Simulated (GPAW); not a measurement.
# Local fields in the dielectric function of AlN (F-43m)

Wanted: the dielectric function of AlN (F-43m), with cost.

Calculated with GPAW 26.7.0; LDA and many-body steps on it, plane waves.

### Step 1. Starting point

The structure is cubic, space group F-43m (No. 216). Conventional cell: a = 4.368 Å, b = 4.368 Å, c = 4.368 Å, α = 90.00°, β = 90.00°, γ = 90.00°. Nearest to Al lie 4 N at 1.89 Å. Nearest to N lie 4 Al at 1.89 Å. Farther neighbours and most contacts between anions are not listed.

Coordinates:

```xyz
2
Lattice="0.0000 2.1840 2.1840 2.1840 0.0000 2.1840 2.1840 2.1840 0.0000" Properties=species:S:1:pos:R:3 pbc="T T T"
Al    0.0000    0.0000    0.0000
N     3.2760    3.2760    3.2760
```

The cell and positions are those that the Materials Project relaxed with its own functionals (PBE, PBE+U or r2SCAN), kept fixed. This is not the form that AlN usually takes at ambient conditions.

### Step 2. Empty states on the mesh, 12×12×12 mesh, 27 bands

This step: GPAW 26.7.0; DFT, LDA, plane waves, PAW.

The sums over transitions need many empty states on a uniform mesh; this step solves for them.

File run.py:

```python
import json
import numpy as np
from gpaw.mpi import world
from gpaw import GPAW

calc = GPAW('gs.gpw').fixed_density(kpts={'size': (12, 12, 12), 'gamma': True},
    nbands=33,
    convergence={'bands': 27},
    txt='nscf.txt')
calc.write('full.gpw', mode='all')
res = {}
kpts = calc.get_ibz_k_points()
res['kpts'] = kpts
res['eigenvalues'] = [calc.get_eigenvalues(kpt=k) for k in range(len(kpts))]
res['n_electrons'] = calc.get_number_of_electrons()

if world.rank == 0:
    with open('result.json', 'w') as f:
        json.dump(res, f, default=lambda x: x.tolist())
```

Launch:

```bash
> mpirun -n 4 gpaw python run.py
```

Numbers of over 12 decimals in the logs are rounded to 6 here.

Log:

```text
Diagonalizing LCAO Hamiltonian
Converting LCAO to pw mode
convergence criteria:
- Maximum integral of absolute [eigenst]ate change: 4e-08 eV^2 / valence electron
maximum number of iterations: 100

SCF iterations
|iter     |     time |      energy | eigst |  dens |
|iter:   1|  |             | +3.71 |       |
|iter:   2|  |             | +2.10 |       |
|iter:   3|  |             | +0.02 |       |
[...]
|iter:   9|  |             | -6.38 |       |
|iter:  10|  |             | -7.01 |       |
|iter:  11|  |             | -7.52c|       |
SCF steps: 11
  __  _  _
 | _ |_)|_||  |
 |__||  | ||/\| - 26.7.0

Input parameters:
  mode=PW(ecut=600.0),
  convergence={'bands': 27},
  gpts=array([18, 18, 18]),
  kpts=MonkhorstPack(size=(12, 12, 12), gamma=True),
  maxiter=100,
  nbands=33,
  occupations=Occupations(name='fermi-dirac', width=0.001, fixmagmom=False),
  parallel={},
  xc=XC(name='LDA')
# Writing to full.gpw (mode='all')
  [... matrices ...]

timing:  # [seconds]
  Total: 0.047  # ━━━━━━━━━━━━━━━━━━━━━━━━━━━━━━━━━━━━━━━━━━━━━━━━━━━━━━━━━━━
```

It took 13 s on 4 MPI ranks of Arm Neoverse V1, shared host; peak memory 0.63 GiB; 51 s of CPU time.

Numbers from this step:

- gap: 3.236 eV
- k of the valence top: 0, 0, 0
- k of the conduction bottom: 0.5, 0.5, 0
- least direct gap: 4.250 eV
- k points computed: 72
- lowest point of the top converged band, above the valence top: 48.09 eV

On this mesh the gap is 3.236 eV.

### Step 3. RPA response

The response function is computed on a frequency grid, with local fields up to the given cutoff.

This step: linear response, RPA, on LDA, plane waves, PAW.

File run.py:

```python
import json
import numpy as np
from gpaw.mpi import world
from gpaw.response.df import DielectricFunction

df = DielectricFunction('full.gpw',
    ecut=50,
    nbands=27,
    eta=0.2,
    frequencies={'type': 'nonlinear', 'domega0': 0.05, 'omega2': 10.0},
    intraband=False,
    txt='df.txt')
res = {'optical': {}, 'eels': []}
for d in 'x':
    y0, y = df.get_dielectric_function(direction=d, xc='RPA', filename=None)
    res['optical'][d] = [y0.real, y0.imag, y.real, y.imag]
res['w'] = df.get_frequencies()
for q_c in [[0.0833333333, 0, 0], [0.25, 0, 0], [0.5, 0, 0], [0.75, 0, 0], [1.25, 0, 0]]:
    res['eels'].append(df.get_eels_spectrum(q_c=q_c, xc='RPA', filename=None))

if world.rank == 0:
    with open('result.json', 'w') as f:
        json.dump(res, f, default=lambda x: x.tolist())
```

Launch:

```bash
> mpirun -n 4 gpaw python run.py
```

Log:

```text
Using integrator: PointIntegrator
NonLinearFrequencyDescriptor(from 0.000 to 74.777 eV, 366 points)
Nonperiodic BCs:  [False False False]
Using integrator: PointIntegrator
NonLinearFrequencyDescriptor(from 0.000 to 74.777 eV, 366 points)
Nonperiodic BCs:  [False False False]

Calculating chi0 body with:
    Ground state adapter containing:
    Number of spins: 1
    Number of kpoints: 1728
    Number of irreducible kpoints: 72
    Number of completely occupied states: 4
    Number of partially occupied states: 4
    Occupied states memory: 0.35595703125 M / cpu

    Linear response parametrization:
    q_c: [0.0, 0.0, 0.0]
    Number of frequency points: 366
    Planewave cutoff: 50.0
    Number of bands: 27
    Number of planewaves: 15
    Broadening (eta): 0.2
    comm.size: 4
    kncomm.size: 4
    blockcomm.size: 1

    Memory estimate of potentially large arrays:
        chi0_wGG: 1.256561 M / cpu
Integrating chi0 body.

Symmetries of q_c:
    Direct symmetries (Uq -> q): 24
    Indirect symmetries (TUq -> q): 24
In total 48 allowed symmetries.

  [... matrices ...]
72 groups of equivalent kpoints. 95.833333% reduction.

Integral kind: spectral function

Calculating chi0 optical extensions with:
    Ground state adapter containing:
    Number of spins: 1
    Number of kpoints: 1728
    Number of irreducible kpoints: 72
    Number of completely occupied states: 4
    Number of partially occupied states: 4
    Occupied states memory: 0.35595703125 M / cpu

    Linear response parametrization:
    Number of frequency points: 366
    Planewave cutoff: 50.0
    Number of bands: 27
    Number of planewaves: 15
    Broadening (eta): 0.2
Integrating chi0 head and wings.

Symmetries of q_c:
    Direct symmetries (Uq -> q): 24
    Indirect symmetries (TUq -> q): 24
In total 48 allowed symmetries.

  [... matrices ...]
72 groups of equivalent kpoints. 95.833333% reduction.

Integral kind: spectral function wings

Calculating chi0 body with:
    Ground state adapter containing:
    Number of spins: 1
    Number of kpoints: 1728
    Number of irreducible kpoints: 72
    Number of completely occupied states: 4
    Number of partially occupied states: 4
    Occupied states memory: 0.35595703125 M / cpu

    Linear response parametrization:
    q_c: [0.0833333333, 0.0, 0.0]
    Number of frequency points: 366
    Planewave cutoff: 50.0
    Number of bands: 27
    Number of planewaves: 15
    Broadening (eta): 0.2
    comm.size: 4
    kncomm.size: 4
    blockcomm.size: 1

    Memory estimate of potentially large arrays:
        chi0_wGG: 1.256561 M / cpu
Integrating chi0 body.

Symmetries of q_c:
    Direct symmetries (Uq -> q): 6
    Indirect symmetries (TUq -> q): 0
In total 6 allowed symmetries.

  [... matrices ...]
364 groups of equivalent kpoints. 78.935185% reduction.

Integral kind: spectral function

[... 4 further calls ...]
```

Elapsed: 12 s, on 4 MPI ranks; peak memory 0.86 GiB.

This step gave:

```
ε at zero frequency           : 4.445
the same without local fields : 4.750
```

The static value is 4.45.

RPA, broadening 0.2 eV. ε₂ against photon energy; read off at these points:

| photon energy (eV) | xx, no local fields | xx, local fields |
| --- | --- | --- |
| 0.0 | 0 | 0 |
| 2.0 | 0.0548 | 0.0508 |
| 4.0 | 0.307 | 0.297 |
| 6.0 | 4.48 | 4.13 |
| 7.6 | 7.42 | 6.95 |
| 8.0 | 7.26 | 6.69 |
| 10.0 | 5.03 | 4.55 |
| 11.0 | 5.93 | 4.38 |
| 12.0 | 5.47 | 4.02 |
| 12.6 | 5.38 | 4.58 |
| 14.0 | 2.82 | 3.05 |
| 16.0 | 1.15 | 1.38 |
| 18.0 | 0.587 | 0.779 |
| 20.0 | 0.374 | 0.419 |
| 22.0 | 0.256 | 0.275 |
| 24.0 | 0.245 | 0.244 |
| 26.0 | 0.272 | 0.226 |
| 28.0 | 0.291 | 0.212 |
| 30.0 | 0.230 | 0.180 |
| 32.0 | 0.222 | 0.196 |
| 34.0 | 0.165 | 0.205 |
| 36.0 | 0.127 | 0.212 |
| 38.0 | 0.112 | 0.155 |

The loss function, xx has structure finer than the step of the table below, so its rows give means over 1 eV, whole bins alone (the curve runs from 0 to 39.8 eV). Peaks (eV: height): 20.8: 3.05, 21.6: 3.23.

Optical limit, local fields. The loss function, xx by energy loss; means over each step:

energy loss (eV), loss function, xx and a bar:
```
        1       0.00 
        2       0.00 
        3       0.00 
        4       0.01 
        5       0.03 
        6       0.06 #
        7       0.09 #
        8       0.16 ##
        9       0.23 ##
       10       0.20 ##
       11       0.22 ##
       12       0.23 ##
       13       0.23 ##
       14       0.29 ###
       15       0.32 ###
       16       0.42 ####
       17       0.62 #######
       18       0.78 ########
       19       1.43 ###############
       20       2.22 #######################
       21       2.81 ##############################
       22       2.84 ##############################
       23       1.93 ####################
       24       1.17 ############
       25       1.22 #############
       26       1.00 ###########
       27       0.68 #######
       28       0.60 ######
       29       0.50 #####
       30       0.41 ####
       31       0.39 ####
       32       0.39 ####
       33       0.41 ####
       34       0.41 ####
       35       0.36 ####
       36       0.41 ####
       37       0.36 ####
       38       0.30 ###
       39       0.28 ###
```

The -Im 1/eps(q) has structure finer than the step of the table below, so its rows give means over 2 eV, whole bins alone (the curve runs from 0 to 39.8 eV). Peaks (eV: height): q = 0.208 1/A 21.6: 2.84; q = 0.623 1/A 21.6: 1.98; q = 1.246 1/A 22.2: 1.01, 25.6: 0.924, 29.4: 1.02; q = 1.869 1/A 24.8: 0.500, 29.4: 0.589, 33.4: 0.691, 39.2: 0.716; q = 3.114 1/A 25.8: 0.175, 31.8: 0.206.

RPA, local fields; q along the first reciprocal vector. The -Im 1/eps(q) by energy loss; means over each step:

| energy loss (eV) | q = 0.208 1/A | q = 0.623 1/A | q = 1.246 1/A | q = 1.869 1/A | q = 3.114 1/A |
| --- | --- | --- | --- | --- | --- |
| 2 | 0.00227 | 0.00174 | 0.00108 | 7.4e-4 | 4.5e-4 |
| 4 | 0.00969 | 0.00478 | 0.00332 | 0.00201 | 0.00196 |
| 6 | 0.0583 | 0.0307 | 0.0106 | 0.0117 | 0.0157 |
| 8 | 0.161 | 0.104 | 0.0321 | 0.0348 | 0.0327 |
| 10 | 0.201 | 0.174 | 0.0934 | 0.0714 | 0.0510 |
| 12 | 0.222 | 0.210 | 0.189 | 0.130 | 0.0717 |
| 14 | 0.284 | 0.262 | 0.181 | 0.164 | 0.0763 |
| 16 | 0.421 | 0.464 | 0.403 | 0.227 | 0.0783 |
| 18 | 0.864 | 0.795 | 0.616 | 0.322 | 0.0806 |
| 20 | 2.08 | 1.54 | 0.703 | 0.337 | 0.0776 |
| 22 | 2.57 | 1.92 | 0.958 | 0.414 | 0.111 |
| 24 | 1.32 | 1.33 | 0.793 | 0.450 | 0.148 |
| 26 | 1.03 | 1.14 | 0.829 | 0.413 | 0.161 |
| 28 | 0.642 | 0.760 | 0.834 | 0.430 | 0.160 |
| 30 | 0.463 | 0.602 | 0.881 | 0.544 | 0.178 |
| 32 | 0.411 | 0.530 | 0.792 | 0.594 | 0.198 |
| 34 | 0.432 | 0.520 | 0.771 | 0.665 | 0.178 |
| 36 | 0.412 | 0.460 | 0.646 | 0.636 | 0.201 |
| 38 | 0.328 | 0.393 | 0.574 | 0.607 | 0.247 |

### Step 4. ALDA response

This step: linear response, ALDA, on LDA, plane waves, PAW.

Changes to run.py since step 3:

```diff
@@ -14,7 +14,7 @@
 for d in 'x':
-    y0, y = df.get_dielectric_function(direction=d, xc='RPA', filename=None)
+    y0, y = df.get_dielectric_function(direction=d, xc='ALDA', filename=None)
     res['optical'][d] = [y0.real, y0.imag, y.real, y.imag]
 res['w'] = df.get_frequencies()
-for q_c in [[0.0833333333, 0, 0], [0.25, 0, 0], [0.5, 0, 0], [0.75, 0, 0], [1.25, 0, 0]]:
-    res['eels'].append(df.get_eels_spectrum(q_c=q_c, xc='RPA', filename=None))
+for q_c in [[0.5, 0, 0]]:
+    res['eels'].append(df.get_eels_spectrum(q_c=q_c, xc='ALDA', filename=None))
```

Launch:

```bash
> mpirun -n 4 gpaw python run.py
```

Log:

```text
Using integrator: PointIntegrator
NonLinearFrequencyDescriptor(from 0.000 to 74.777 eV, 366 points)
Nonperiodic BCs:  [False False False]
Using integrator: PointIntegrator
NonLinearFrequencyDescriptor(from 0.000 to 74.777 eV, 366 points)
Nonperiodic BCs:  [False False False]

Calculating chi0 body with:
    Ground state adapter containing:
    Number of spins: 1
    Number of kpoints: 1728
    Number of irreducible kpoints: 72
    Number of completely occupied states: 4
    Number of partially occupied states: 4
    Occupied states memory: 0.35595703125 M / cpu

    Linear response parametrization:
    q_c: [0.0, 0.0, 0.0]
    Number of frequency points: 366
    Planewave cutoff: 50.0
    Number of bands: 27
    Number of planewaves: 15
    Broadening (eta): 0.2
    comm.size: 4
    kncomm.size: 4
    blockcomm.size: 1

    Memory estimate of potentially large arrays:
        chi0_wGG: 1.256561 M / cpu
Integrating chi0 body.

Symmetries of q_c:
    Direct symmetries (Uq -> q): 24
    Indirect symmetries (TUq -> q): 24
In total 48 allowed symmetries.

  [... matrices ...]
72 groups of equivalent kpoints. 95.833333% reduction.

Integral kind: spectral function

Calculating chi0 optical extensions with:
    Ground state adapter containing:
    Number of spins: 1
    Number of kpoints: 1728
    Number of irreducible kpoints: 72
    Number of completely occupied states: 4
    Number of partially occupied states: 4
    Occupied states memory: 0.35595703125 M / cpu

    Linear response parametrization:
    Number of frequency points: 366
    Planewave cutoff: 50.0
    Number of bands: 27
    Number of planewaves: 15
    Broadening (eta): 0.2
Integrating chi0 head and wings.

Symmetries of q_c:
    Direct symmetries (Uq -> q): 24
    Indirect symmetries (TUq -> q): 24
[...]
(0,0)   1.00000000  0.99331957  yes
      (1,-1)  0.00000000  0.00000000  yes
      (1,0)   0.00000000  0.00000000  yes
[...]
In total: 0.999672 of the surface norm square is covered on average
      In total: 0.999672 of the surface norm square could be covered on average

    RSHE of atom 1
      (l,m)   max weight  avg weight  included
[...]
In total: 1.000000 of the surface norm square is covered on average
      In total: 1.000000 of the surface norm square could be covered on average

  [... matrices ...]

Calculating chi0 body with:
    Ground state adapter containing:
    Number of spins: 1
    Number of kpoints: 1728
    Number of irreducible kpoints: 72
    Number of completely occupied states: 4
    Number of partially occupied states: 4
    Occupied states memory: 0.35595703125 M / cpu

    Linear response parametrization:
    q_c: [0.5, 0.0, 0.0]
    Number of frequency points: 366
    Planewave cutoff: 50.0
    Number of bands: 27
    Number of planewaves: 14
    Broadening (eta): 0.2
    comm.size: 4
    kncomm.size: 4
    blockcomm.size: 1

    Memory estimate of potentially large arrays:
        chi0_wGG: 1.094604 M / cpu
Integrating chi0 body.

Symmetries of q_c:
    Direct symmetries (Uq -> q): 6
    Indirect symmetries (TUq -> q): 6
In total 12 allowed symmetries.

  [... matrices ...]
189 groups of equivalent kpoints. 89.0625% reduction.

Integral kind: spectral function

Calculating ALDA kernel
Calculating f(G)
    Calculating PAW corrections

    RSHE of atom 0
      (l,m)   max weight  avg weight  included
[...]
[... further lines of this kind ...]
      In total: 0.999672 of the surface norm square is covered on average
      In total: 0.999672 of the surface norm square could be covered on average

    RSHE of atom 1
      (l,m)   max weight  avg weight  included
[...]
(4,-2)  0.00000000  0.00000000  yes
      (4,-1)  0.00000000  0.00000000  yes
      In total: 1.000000 of the surface norm square is covered on average
      In total: 1.000000 of the surface norm square could be covered on average
```

Wall time 5.1 s (4 MPI ranks); peak memory 0.93 GiB; 20 s of CPU time.

Numbers from this step:

* ε at zero frequency: 4.538
* the same without local fields: 4.750

The static value is 4.54.

ALDA, broadening 0.2 eV. ε₂ against photon energy; read off at these points:

| photon energy (eV) | xx, no local fields | xx, local fields |
| --- | --- | --- |
| 0.0 | 0 | 0 |
| 2.0 | 0.0548 | 0.0524 |
| 4.0 | 0.307 | 0.305 |
| 6.0 | 4.48 | 4.34 |
| 7.6 | 7.42 | 7.02 |
| 8.0 | 7.26 | 6.76 |
| 10.0 | 5.03 | 4.49 |
| 11.0 | 5.93 | 4.83 |
| 12.0 | 5.47 | 4.41 |
| 12.6 | 5.38 | 4.92 |
| 14.0 | 2.82 | 3.06 |
| 16.0 | 1.15 | 1.32 |
| 18.0 | 0.587 | 0.715 |
| 20.0 | 0.374 | 0.408 |
| 22.0 | 0.256 | 0.270 |
| 24.0 | 0.245 | 0.244 |
| 26.0 | 0.272 | 0.238 |
| 28.0 | 0.291 | 0.233 |
| 30.0 | 0.230 | 0.202 |
| 32.0 | 0.222 | 0.217 |
| 34.0 | 0.165 | 0.206 |
| 36.0 | 0.127 | 0.189 |
| 38.0 | 0.112 | 0.143 |

(Continued in part 2 of 2.)

[Paths, hosts, dates, memory and timing lines, banners, echoed tables and standing remarks are left out of the program output.]

[Logs are printed without paths, hosts, clocks, repeated set-up lines and the standing remarks that a program may print on its own settings, such as how far it seeks lower states.]

[Runs of the session that timed out or met a known fault of the program may be left out.]

[Hosts, paths, dates, database ids (printed as entryN), source tags and the programs' standing remarks are cut or masked in the printed files.]
